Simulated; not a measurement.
# t₂g band levels, bandwidth and U/W of cubic SrVO₃ at 6% expanded volume from three hoppings

## What is wanted

SrVO₃ is a metal with one d electron per vanadium, shared among three t₂g orbitals. Anyone building a Hubbard-type model of it, for instance to judge how a stretched lattice affects its conduction, needs the width W of the t₂g bands and its ratio to the Coulomb repulsion U. This memo obtains both from three hopping integrals and asks whether three are enough.

The crystal is cubic, Pm-3m, with its volume enlarged by 6%. The starting structure came from the Crystallography Open Database. The measured cell was scaled and the fractional positions were kept, so this is a uniformly stretched model crystal and not a strained film, in which the three orbitals would no longer be equivalent.

## Model

With one orbital of a given kind on each vanadium site, the Bloch sum gives

ε(k) = ε₀ + Σ_R t(R) e^{ik·R}

For the xy orbital, three hoppings are kept: t₁ to the next site in the orbital's own plane, t_z to the next site perpendicular to it, and t₂ along the diagonal of the plane. Then

ε_xy(k) = ε₀ + 2t₁(cos k_x a + cos k_y a) + 2t_z cos k_z a + 4t₂ cos k_x a cos k_y a

The yz and zx bands follow by permuting the axes. Hopping between different t₂g orbitals enters as a product of two sines. It vanishes at Γ, X, M and R, where every cosine is ±1, so the levels there need no matrix diagonalization.

| quantity | symbol | value | unit | origin |
| --- | --- | --- | --- | --- |
| on-site level, from the Fermi level | ε_0 | 0.6166 | eV | computed [1] |
| hopping of an xy orbital to the next site along x or y (ddπ) | t_1 | −0.2422 | eV | computed [1] |
| hopping of an xy orbital to the next site along z (ddδ) | t_z | −0.0240 | eV | computed [1] |
| hopping of an xy orbital along the diagonal of its own plane | t_2 | −0.07860 | eV | computed [1] |
| constrained-RPA U of the t₂g shell | U | 3.12 | eV | computed [1] |

[1] Computed: unnamed code, constrained RPA on PBEsol, plane waves, PAW.

The hoppings were projected from PBEsol bands; the constrained RPA supplies only U. The large in-plane term t₁ is an effective hopping through the oxygen p orbitals, which explains its negative sign and puts the band bottom at Γ.

The table below gives the four largest hoppings between orbitals of the same kind that the model drops; smaller ones are dropped as well. Steps are in lattice constants, two in the orbital's plane and one perpendicular to it.

hoppings of an xy orbital to its own kind that the model leaves out, as far as the run's list of twelve distinct elements holds them (steps in lattice constants: two in the plane, one along z) (computed: unnamed code, constrained RPA on PBEsol, plane waves, PAW):

| step | t (eV) |
| --- | --- |
| (2, 1, 0) | −0.0110 |
| (2, 2, 0) | −0.00770 |
| (2, 0, 0) | 0.00700 |
| (1, 0, 1) | 0.00530 |

## Working

At Γ all cosines are +1, and the three orbitals are degenerate:

E_Γ = ε₀ + 4t₁ + 2t_z + 4t₂

ε₀ + 4t₁ = 0.6166 + 4 × (−0.2422) = −0.3522 eV

E_Γ = −0.3522 + 2 × (−0.0240) + 4 × (−0.07860) = −0.7146 eV

At X = (π, 0, 0)/a, the yz orbital changes only the sign of its weak perpendicular term:

E_X^{yz} = −0.3522 − 2 × (−0.0240) + 4 × (−0.07860) = −0.6186 eV

This band rises by only 0.0960 eV from Γ to X, because each t₂g band is nearly two-dimensional. For xy and zx at X, the two t₁ terms cancel and the diagonal term changes sign:

E_X^{xy} = ε₀ + 2t_z − 4t₂ = 0.6166 + 2 × (−0.0240) − 4 × (−0.07860) = 0.8830 eV

At M = (π, π, 0)/a, the xy orbital has both in-plane cosines equal to −1:

ε₀ − 4t₁ = 0.6166 − 4 × (−0.2422) = 1.585 eV

E_M^{xy} = 1.585 + 2 × (−0.0240) + 4 × (−0.07860) = 1.223 eV

The other two orbitals at M form a pair at ε₀ − 2t_z − 4t₂, which is 4|t_z|, or about 0.1 eV, above the twofold level at X.

At R all cosines are −1, and the levels are again threefold:

E_R = 1.585 − 2 × (−0.0240) + 4 × (−0.07860) = 1.319 eV

The xy energy is linear in each cosine, so its extremes lie where the cosines are ±1. With these hoppings they are Γ and R. The diagonal hopping t₂ contributes equally at both points and drops out of the width:

W = E_R − E_Γ = −8t₁ − 4t_z

W = 1.319 − (−0.7146) = 2.034 eV

U/W = 3.12 / 2.034 = 1.53

| step | symbol | value | unit |
| --- | --- | --- | --- |
| level at Γ (threefold) | E_Γ | −0.7146 | eV |
| level at X = (π,0,0)/a, yz orbital (single) | E_X^yz | −0.6186 | eV |
| level at X, xy and zx orbitals (twofold) | E_X^xy | 0.8830 | eV |
| level at M = (π,π,0)/a, xy orbital (single) | E_M^xy | 1.223 | eV |
| level at R (threefold) | E_R | 1.319 | eV |
| bandwidth | W | 2.034 | eV |
| ratio U/W | U/W | 1.53 | – |

## How far three hoppings suffice

The reference levels are the Kohn–Sham levels of the same PBEsol calculation, solved directly. The comparison therefore tests the truncation of the hopping series, not PBEsol.

| quantity | estimate | reference | unit | estimate less reference |
| --- | --- | --- | --- | --- |
| Γ, against the Kohn-Sham level solved directly | −0.7146 | −0.8377 (a) | eV | +0.123 |
| X, single level | −0.6186 | −0.7305 (a) | eV | +0.112 |
| X, twofold level | 0.8830 | 0.9481 (a) | eV | −0.065 |
| M, single level | 1.223 | 1.266 (a) | eV | −0.043 |
| R | 1.319 | 1.466 (a) | eV | −0.147 |
| width R − Γ | 2.034 | 2.304 (a) | eV | −0.270 (−11.7 %) |

(a) Full calculation, as in [1].

The order of the levels is right, but the band is too narrow by 0.270 eV, or 11.7%: its bottom lies too high and its top too low.

The dropped hoppings account for this. At R the phase factor of a hopping is +1 if its three steps add up to an even number and −1 if they add up to an odd number. Even hoppings shift Γ and R together; only odd ones change the width. In the table of dropped terms, only (2, 1, 0) is odd. It has eight equivalent vectors and adds −16t to the width, about 0.18 eV, or two thirds of the miss. That is more than the retained t_z contributes.

The remaining 0.09 eV or so comes from other odd hoppings, which the table does not show. In the full calculation the body diagonal (1, 1, 1) has a hopping of about −0.005 eV and, with eight equivalent vectors, widens the band by about 0.08 eV. The step (2, 0, 1), with about +0.003 eV, narrows it by roughly half as much, and further small hoppings make up the rest.

## Answer and use

Three hoppings give U/W = 1.53. The directly solved width of 2.304 eV gives 3.12 / 2.304 = 1.35, which is the better value for this expanded crystal. The three-hopping model is adequate for a sketch of the bands, but a model meant to reproduce the width should include the longer odd hoppings, first of all (2, 1, 0).

A ratio above one does not make the crystal a Mott insulator. Filling, Hund coupling and orbital degeneracy also matter, and SrVO₃ at its normal volume is a correlated metal. Whether the expanded crystal stays metallic needs a many-body calculation, such as dynamical mean-field theory, with the full set of hoppings and interactions. Photoemission could test the resulting spectrum, but the bandwidth it measures is narrowed by correlation and should not be equated with W, which leaves that effect out.

## Limiting input

For the width, the controlling input is t₁, and W is nearly proportional to it. A 10% change in t₁ moves W by about 0.19 eV.

For U/W, once the directly solved width is used, the limiting input is U. It depends on the chosen orbitals and on which screening processes are excluded. The ratio is proportional to U, so a 10% change moves it by about 0.14.

Run time: 1.7 min on 4 threads of Arm Neoverse V2, shared host (SCF and constrained RPA, PBEsol, SrVO3, 5 atoms, k-mesh 6×6×6, cutoff 420 eV, screening k-mesh 6×6×6).
